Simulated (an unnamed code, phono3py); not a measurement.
**Phonon transport in PbSe (Clausthalite, Fm-3m)**

Wanted: κ(T), lifetimes and mean free paths for PbSe (Clausthalite).

What experiment has found for this phase:
- thermal conductivity 2 W/m/K near room temperature (given in “Combining the AFLOW GIBBS and Elastic Libraries to efficiently and robustly screen thermo-mechanical properties of solids”, 2017, arXiv:1611.05714)
- thermal conductivity 2 W/m/K near room temperature (given in “Predicting the lattice thermal conductivity of solids by solving the Boltzmann transport equation: AFLOW - AAPL an automated, accurate and efficient framework”, 2017, arXiv:1611.05481)

Main program and level: unnamed code; DFT LDA, scalar-relativistic, plane waves, PAW.

This is a report of a sequence of runs, with most program output left out.

## Step 1: Starting point

The structure is cubic, space group Fm-3m (No. 225). Conventional cell: a = 6.121 Å, b = 6.121 Å, c = 6.121 Å, α = 90.00°, β = 90.00°, γ = 90.00°. Nearest to Pb lie 6 Se at 3.06 Å. Nearest to Se lie 6 Pb at 3.06 Å. Farther neighbours and most contacts between anions are not listed.

Coordinates:

```cif
data_structure
_symmetry_space_group_name_H-M 'Fm-3m'
_symmetry_Int_Tables_number 225
_cell_length_a 6.1213
_cell_length_b 6.1213
_cell_length_c 6.1213
_cell_angle_alpha 90.000
_cell_angle_beta 90.000
_cell_angle_gamma 90.000
_cell_volume 229.37
loop_
_atom_site_label
_atom_site_type_symbol
_atom_site_symmetry_multiplicity
_atom_site_Wyckoff_symbol
_atom_site_fract_x
_atom_site_fract_y
_atom_site_fract_z
_atom_site_occupancy
Pb1 Pb 4 a 0.00000 0.00000 0.00000 1
Se1 Se 4 b 0.50000 0.00000 0.00000 1
```

## Step 2: A first coarse run

A cheap single point shows whether the cell is a metal or an insulator and how far it is from rest; that sets the k-mesh and the occupations of what follows.

Input file input.yaml:

```yaml
crystal:
  lattice:
    - [0.0, 3.06065, 3.06065]
    - [3.06065, 0.0, 3.06065]
    - [3.06065, 3.06065, 0.0]
  atoms:
    - { symbol: Pb, position: [0.0, 0.0, 0.0] }
    - { symbol: Se, position: [0.5, 0.5, 0.5] }
kpoints:
  mp_grid: { grid: [6, 6, 6] }
hamiltonian:
  xc: lda
scf:
  occupations: { method: gaussian, width: 0.1 }
  lower_state_search: "off"
output:
  forces: true
  stress: true
  eigenvalues: true
```

The run is started by

```bash
> dft run input.yaml --threads 4 --pin off --max-ram 16384MiB --backend cpu --events-out ev --progress --plain --runs-dir out
```

Elapsed: 1 s, on 4 threads of Arm Neoverse V1, shared host; peak memory 0.31 GiB; 1.8 s of CPU time.

This step gave:

| Property | Result |
| --- | --- |
| pressure | -2.187 GPa |
| volume per atom | 28.67 Å³/atom |
| gap on the k-mesh | 0.1853 eV |

The start is under -2.2 GPa at this level and looks like an insulator or semiconductor on this mesh.

## Step 3: Finding the static equilibrium

The vibrations must be taken about the equilibrium of this functional, not about the starting cell, so the structure is relaxed.

input.yaml, the sections that differ from step 2:

```yaml
kpoints:
  mp_grid: { grid: [10, 10, 10] }
scf:
  occupations: { method: gaussian, width: 0.01 }
  lower_state_search: "off"
output:
  forces: true
  stress: true
  eigenvalues: true
  write_density: true
  write_potential: true
  elf: true
  volumetric_format: npy
relax:
  adjacent_minimum: "off"
  f_tol: 0.005
  max_steps: 80
  cell: { stress_tol: 0.05 }
# crystal, hamiltonian: as in step 2
```

Wall time 3.5 s (4 threads); peak memory 0.39 GiB; 12 s of CPU time.

Step by step:

| step | energy less that of the first step (eV) | largest force component (eV/Å) | pressure (GPa) | volume (Å³) |
| --- | --- | --- | --- | --- |
| 1 | 0.0000 | 0.0000 | -2.10 | 57.34 |
| 2 | -0.0112 | 0.0000 | 1.19 | 54.00 |
| 3 | -0.0152 | 0.0000 | -0.03 | 55.17 |
| 4* | -0.0149 | 0.0000 | -0.03 | 55.17 |

Relaxation steps marked * repeat the geometry before them on a plane-wave basis chosen anew for their cell, so energy and pressure can jump there.

The run keeps the 48 symmetry operations that it works with, so distortions that break them were not tested.

| conventional cell, symmetrised | before | after | change |
| --- | --- | --- | --- |
| a (Å) | 6.121 | 6.043 | -1.3 % |
| b (Å) | 6.121 | 6.043 | -1.3 % |
| c (Å) | 6.121 | 6.043 | -1.3 % |
| volume (Å³/atom) | 28.67 | 27.58 | -3.8 % |

The relaxed structure:

```
Pb Se
1.0
     0.00000    3.02147    3.02147
     3.02147    0.00000    3.02147
     3.02147    3.02147    0.00000
Pb Se
1 1
Direct
  0.00000 0.00000 0.00000
  0.50000 0.50000 0.50000
```

This step gave:

```
pressure          : -0.02898 GPa
volume per atom   : 27.58 Å³/atom
gap on the k-mesh : 0.05094 eV
```

ELF in the ac plane of the conventional cell at fractional y = 0.000, with atoms of Pb and Se within 0.2 Å of it. It is the smooth field of the valence electrons, not physical close to the nuclei.

Values, 9 rows by 16 columns, each cell a mean:
```
0.14 0.29 0.39 0.27 0.37 0.70 0.75 0.58 0.51 0.71 0.76 0.54 0.25 0.34 0.36 0.18
0.34 0.32 0.24 0.14 0.18 0.41 0.58 0.66 0.67 0.63 0.50 0.26 0.12 0.19 0.29 0.33
0.54 0.50 0.38 0.19 0.10 0.16 0.25 0.30 0.31 0.28 0.20 0.11 0.12 0.29 0.45 0.53
0.65 0.74 0.73 0.49 0.23 0.32 0.39 0.28 0.24 0.34 0.37 0.24 0.33 0.66 0.77 0.69
0.27 0.61 0.77 0.58 0.28 0.36 0.30 0.06 0.02 0.18 0.39 0.29 0.41 0.73 0.73 0.39
0.74 0.76 0.69 0.43 0.19 0.28 0.37 0.34 0.33 0.38 0.34 0.21 0.29 0.60 0.74 0.74
0.42 0.37 0.27 0.13 0.08 0.16 0.26 0.32 0.33 0.29 0.21 0.11 0.09 0.21 0.34 0.41
0.36 0.36 0.29 0.17 0.23 0.52 0.69 0.74 0.74 0.72 0.61 0.36 0.16 0.24 0.34 0.36
0.06 0.22 0.39 0.28 0.40 0.72 0.74 0.48 0.36 0.64 0.77 0.57 0.27 0.36 0.33 0.10
```
Columns run along a (6.0 Å), rows up along c (6.0 Å), edges of the conventional cell, whose origin can differ from the input's. Atoms in or near the plane, at fractional coordinates: Pb at (0.00, 0.00), Pb at (0.50, 0.50), Se at (0.50, 0.00), Se at (0.00, 0.50).

Valence density in the ac plane of the conventional cell at fractional y = 0.000, with atoms of Pb and Se within 0.2 Å of it. It is the smooth field of the valence electrons, not physical close to the nuclei.

Ten steps, logarithmic in the rise over the least value, from '0' (0 e/Å³) to '9' (33 e/Å³), each cell a mean:
```
65310126984110246
43200013542100134
21100011211000012
10000000110000000
10000000100000001
21100011221000011
43100023443100124
86210135664201148
97310136764211259
74210124653100136
32100012332100112
11000001110000001
00000000000000000
11000001110000001
32100012321100123
54210124763100135
75310137984211246
```
Columns run along a (6.0 Å), rows up along c (6.0 Å), edges of the conventional cell, whose origin can differ from the input's. Atoms in or near the plane, at fractional coordinates: Pb at (0.00, 0.00), Pb at (0.50, 0.50), Se at (0.50, 0.00), Se at (0.00, 0.50).

Electrostatic potential energy in the ac plane of the conventional cell at fractional y = 0.000, with atoms of Pb and Se within 0.2 Å of it. With pseudopotentials it is smooth inside the atoms' cores, unlike the true potential.

Ten even steps from '0' (-32 eV) to '9' (12 eV), each cell a mean:
```
20179855764798501
00589975545899720
46899997678999875
89999999999999998
99999999889999999
68999986457999987
55799850002799854
75589710210589746
86589710320489657
65699830000699755
56899973115899975
89999998778999998
99999999999999999
78999999889999987
13799986557999851
00389965655899600
30179856875698402
```
Columns run along a (6.0 Å; values clipped at the 3rd and 97th percentile), rows up along c (6.0 Å), edges of the conventional cell, whose origin can differ from the input's. Atoms in or near the plane, at fractional coordinates: Pb at (0.00, 0.00), Pb at (0.50, 0.50), Se at (0.50, 0.00), Se at (0.00, 0.50).

The relaxation ends with a pressure of -0.03 GPa.

## Step 4: Tight relaxation

The relaxation is repeated with tighter thresholds on force and stress, since phonons are sensitive to what is left; a change of mesh or smearing in the input moves the cell too.

input.yaml, the sections that differ from step 3:

```yaml
crystal:
  lattice:
    - [0.0, 3.0214651381, 3.0214651381]
    - [3.0214651381, 0.0, 3.0214651381]
    - [3.0214651381, 3.0214651381, 0.0]
  atoms:
    - { symbol: Pb, position: [0.0, 0.0, 0.0] }
    - { symbol: Se, position: [0.5, 0.5, 0.5] }
output:
  forces: true
  stress: true
  eigenvalues: true
relax:
  adjacent_minimum: "off"
  f_tol: 0.001
  max_steps: 60
  cell: { stress_tol: 0.01 }
# kpoints, hamiltonian, scf: as in step 3
```

The job ended after 3.1 s (4 threads; peak memory 0.39 GiB).

Little changed from the start: no atom moved by 0.005 Å and no cell edge by 0.1 %.

This step gave:

```
pressure          : -1.56e-4 GPa
volume per atom   : 27.57 Å³/atom
gap on the k-mesh : 0.04917 eV
```

The residual pressure is -1.6e-4 GPa, small enough for phonons.

## Step 5: An input with a fault

This input was changed on purpose, to see how the program answers.

Input file input.yaml:

```yaml
crystal:
  lattice:
    - [0.0, 3.020967111, 3.020967111]
    - [3.020967111, 0.0, 3.020967111]
    - [3.020967111, 3.020967111, 0.0]
  atoms:
    - { symbol: Pb, position: [0.0, 0.0, 0.0] }
    - { symbol: Se, position: [0.5, 0.5, 0.5] }
kpoints:
  mp_grid: { grid: [10, 10, 10] }
hamiltonian:
  xc: lda
scf:
  occupations: { method: gaussian, width: 0.01 }
  lower_state_search: "off"
  max_iter: 50
output:
  eigenvalues: true
phonons:
  supercell: [2, 2, 2]
  dielectric: false
  third_order: { supercell: [2, 2, 2], pair_cutoff: "4 eV" }
  lattice_thermal_conductivity:
    qmesh: [9, 9, 9]
    temperatures: [300]
    isotope_mass_variance:
      - { species: Pb, variance: 1.944e-05 }
      - { species: Se, variance: 0.0004628 }
```

Elapsed: 0.57 s, on 4 threads; peak memory 0.023 GiB.

The program refused the input before any cycle.

The program's message: “Error: YAML parse error: error: line 22 column 53: expected [length], got [energy] (`eV`)
  --> <input>:22:53
   |
20 |   supercell: [2, 2, 2]
21 |   dielectric: false
22 |   third_order: { supercell: …”

The fault put into the input: a cutoff in a unit of energy.

## Step 6: Third-order constants on small settings, k-mesh 10×10×10, start atoms

A small supercell and a short cutoff cost little, and show how far such settings carry.

input.yaml, the sections that differ from step 5:

```yaml
scf:
  occupations: { method: gaussian, width: 0.01 }
  lower_state_search: "off"
phonons:
  method: fd
  supercell: [2, 2, 2]
  temperatures: { t_max: 1000, t_step: 50 }
  qpath:
    path:
      - [[0.0, 0.0, 0.0], [0.5, 0.0, 0.5], [0.625, 0.25, 0.625]]
      - [[0.375, 0.375, 0.75], [0.0, 0.0, 0.0], [0.5, 0.5, 0.5], [0.5, 0.25, 0.75], [0.5, 0.0, 0.5]]
    npoints: 10
  third_order: { supercell: [2, 2, 2], pair_cutoff: 3.171 }
  lattice_thermal_conductivity:
    qmesh: [11, 11, 11]
    temperatures: [100.0, 150.0, 200.0, 300.0, 400.0, 500.0, 600.0, 800.0]
    isotope_mass_variance:
      - { species: Pb, variance: 1.944e-05 }
      - { species: Se, variance: 0.0004628 }
  dielectric: false
# crystal, kpoints, hamiltonian, output: as in step 5
```

Run time: 30 min. Hardware: 4 threads; peak memory 4.1 GiB; 2 h of CPU time.

This step gave:

- Γ frequencies: 0, 0, 0, 5.85, 5.85, 5.85 cm⁻¹ (negative: imaginary)
- lowest frequency on the path: 0 cm⁻¹
- zero-point energy: 0.03000 eV/cell
- point group: m-3m
- highest frequency: 146.5 cm⁻¹
- Debye temperature from the second moment: 159 K
- κ at 300 K (relaxation time): 0.8147 W/m/K
- κ at 300 K (full solution): 1.099 W/m/K
- dipole term: none
- mean free path at half of κ: 1.39 nm
- share of κ above the three lowest branches: 0.509
- third-order blocks: 38
- periodic aliases dropped: 0
- largest relative sum-rule correction: 0.08238
- displaced cells, third order: 22

W/m/K. Kappa, by row:

| T (K) | RTA xx | RTA yy | RTA zz | full xx | full yy | full zz | coherence part xx | coherence part yy | coherence part zz | ending | iterations | least Ritz value |
| --- | --- | --- | --- | --- | --- | --- | --- | --- | --- | --- | --- | --- |
| 100 | 2.126 | 2.126 | 2.126 | 2.915 | 2.915 | 2.915 | 0.04924 | 0.04924 | 0.04924 | converged | 11 | 0.411 |
| 150 | 1.512 | 1.512 | 1.512 | 2.06 | 2.06 | 2.06 | 0.05245 | 0.05245 | 0.05245 | converged | 11 | 0.417 |
| 200 | 1.173 | 1.173 | 1.173 | 1.592 | 1.592 | 1.592 | 0.05392 | 0.05392 | 0.05392 | converged | 11 | 0.419 |
| 300 | 0.8147 | 0.8147 | 0.8147 | 1.099 | 1.099 | 1.099 | 0.05476 | 0.05476 | 0.05476 | converged | 11 | 0.42 |
| 400 | 0.6284 | 0.6284 | 0.6284 | 0.8431 | 0.8431 | 0.8431 | 0.05404 | 0.05404 | 0.05404 | converged | 11 | 0.421 |
| 500 | 0.514 | 0.514 | 0.514 | 0.6864 | 0.6864 | 0.6864 | 0.05255 | 0.05255 | 0.05255 | converged | 11 | 0.421 |
| 600 | 0.4362 | 0.4362 | 0.4362 | 0.5803 | 0.5803 | 0.5803 | 0.05073 | 0.05073 | 0.05073 | converged | 11 | 0.421 |
| 800 | 0.3368 | 0.3368 | 0.3368 | 0.4452 | 0.4452 | 0.4452 | 0.04681 | 0.04681 | 0.04681 | converged | 11 | 0.421 |

This rung gives 0.815 W/(m K) at 300 K by relaxation time, but with 16 atoms, 1 neighbour distance inside the cutoff and a 11×11×11 mesh it is a test, not the conductivity of the crystal.

## Step 7: A cheap rung, k-mesh 12×12×12, q-mesh of the transport sums 17×17×17

input.yaml, as its differences from that of step 6:

```diff
@@ -9,3 +9,3 @@
 kpoints:
-  mp_grid: { grid: [10, 10, 10] }
+  mp_grid: { grid: [12, 12, 12] }
 hamiltonian:
@@ -19,3 +19,3 @@
   method: fd
-  supercell: [2, 2, 2]
+  qmesh: [4, 4, 4]
   temperatures: { t_max: 1000, t_step: 50 }
@@ -28,3 +28,3 @@
   lattice_thermal_conductivity:
-    qmesh: [11, 11, 11]
+    qmesh: [17, 17, 17]
     temperatures: [100.0, 150.0, 200.0, 300.0, 400.0, 500.0, 600.0, 800.0]
```

Run time: 64 min. Hardware: 4 threads; peak memory 6 GiB.

This step gave:

```
Γ frequencies                              : 0, 0, 0, 36.56, 36.56, 36.56 cm⁻¹ (negative: imaginary)
zero-point energy                          : 0.03169 eV/cell
highest frequency                          : 160 cm⁻¹
Debye temperature from the second moment   : 171 K
κ at 300 K (relaxation time)               : 3.864 W/m/K
κ at 300 K (full solution)                 : 4.371 W/m/K
mean free path at half of κ                : 12.3 nm
share of κ above the three lowest branches : 0.239
largest relative sum-rule correction       : 0.07859
```

W/m/K. Kappa, by row:

| T (K) | RTA xx | RTA yy | RTA zz | full xx | full yy | full zz | coherence part xx | coherence part yy | coherence part zz | ending | iterations | least Ritz value |
| --- | --- | --- | --- | --- | --- | --- | --- | --- | --- | --- | --- | --- |
| 100 | 11.56 | 11.56 | 11.56 | 12.97 | 12.97 | 12.97 | 0.0283 | 0.0283 | 0.0283 | converged | 7 | 0.647 |
| 150 | 7.65 | 7.65 | 7.65 | 8.624 | 8.624 | 8.624 | 0.03973 | 0.03973 | 0.03973 | converged | 7 | 0.642 |
| 200 | 5.748 | 5.748 | 5.748 | 6.494 | 6.494 | 6.494 | 0.04853 | 0.04853 | 0.04853 | converged | 7 | 0.64 |
| 300 | 3.864 | 3.864 | 3.864 | 4.371 | 4.371 | 4.371 | 0.06203 | 0.06203 | 0.06203 | converged | 7 | 0.638 |
| 400 | 2.926 | 2.926 | 2.926 | 3.311 | 3.311 | 3.311 | 0.07218 | 0.07218 | 0.07218 | converged | 7 | 0.637 |
| 500 | 2.365 | 2.365 | 2.365 | 2.674 | 2.674 | 2.674 | 0.08009 | 0.08009 | 0.08009 | converged | 7 | 0.636 |
| 600 | 1.991 | 1.991 | 1.991 | 2.25 | 2.25 | 2.25 | 0.08635 | 0.08635 | 0.08635 | converged | 7 | 0.636 |
| 800 | 1.525 | 1.525 | 1.525 | 1.72 | 1.72 | 1.72 | 0.0953 | 0.0953 | 0.0953 | converged | 7 | 0.635 |

This rung gives 3.86 W/(m K) at 300 K by relaxation time, but with 16 atoms, 1 neighbour distance inside the cutoff and a 17×17×17 mesh it is a test, not the conductivity of the crystal.

## Step 8: The ladder

Ladder, by row:

| cells or q mesh | k mesh | pair cutoff | atoms in the supercell | q-mesh of the transport sums | κ at 300 K (relaxation time) (W/m/K) | κ at 300 K (full solution) (W/m/K) | core-minutes |
| --- | --- | --- | --- | --- | --- | --- | --- |
| 2x2x2 | 10x10x10 | 3.171 | 16 | 11×11×11 | 0.8147 | 1.099 | 117.7 |
| 4x4x4 | 12x12x12 | 3.171 | 16 | 17×17×17 | 3.864 | 4.371 | 252.8 |

## Step 9: Results

| Item | Value |
| --- | --- |
| conductivity | not obtained on sound settings |

In words: No conductivity was obtained: no run with a large enough supercell and cutoff finished.

[Logs are printed without paths, hosts, clocks, repeated set-up lines and the standing remarks that a program may print on its own settings, such as how far it seeks lower states.]

[Hosts, paths, dates, database ids (printed as entryN), source tags and the programs' standing remarks are cut or masked in the printed files.]

[A step with changed settings may run another functional than the one named; its input shows which.]

[Pressures of single members of a volume series are the stress at the run's cutoff; with an incomplete basis they can lie off −dE/dV of the same runs, and they are not shown converged.]
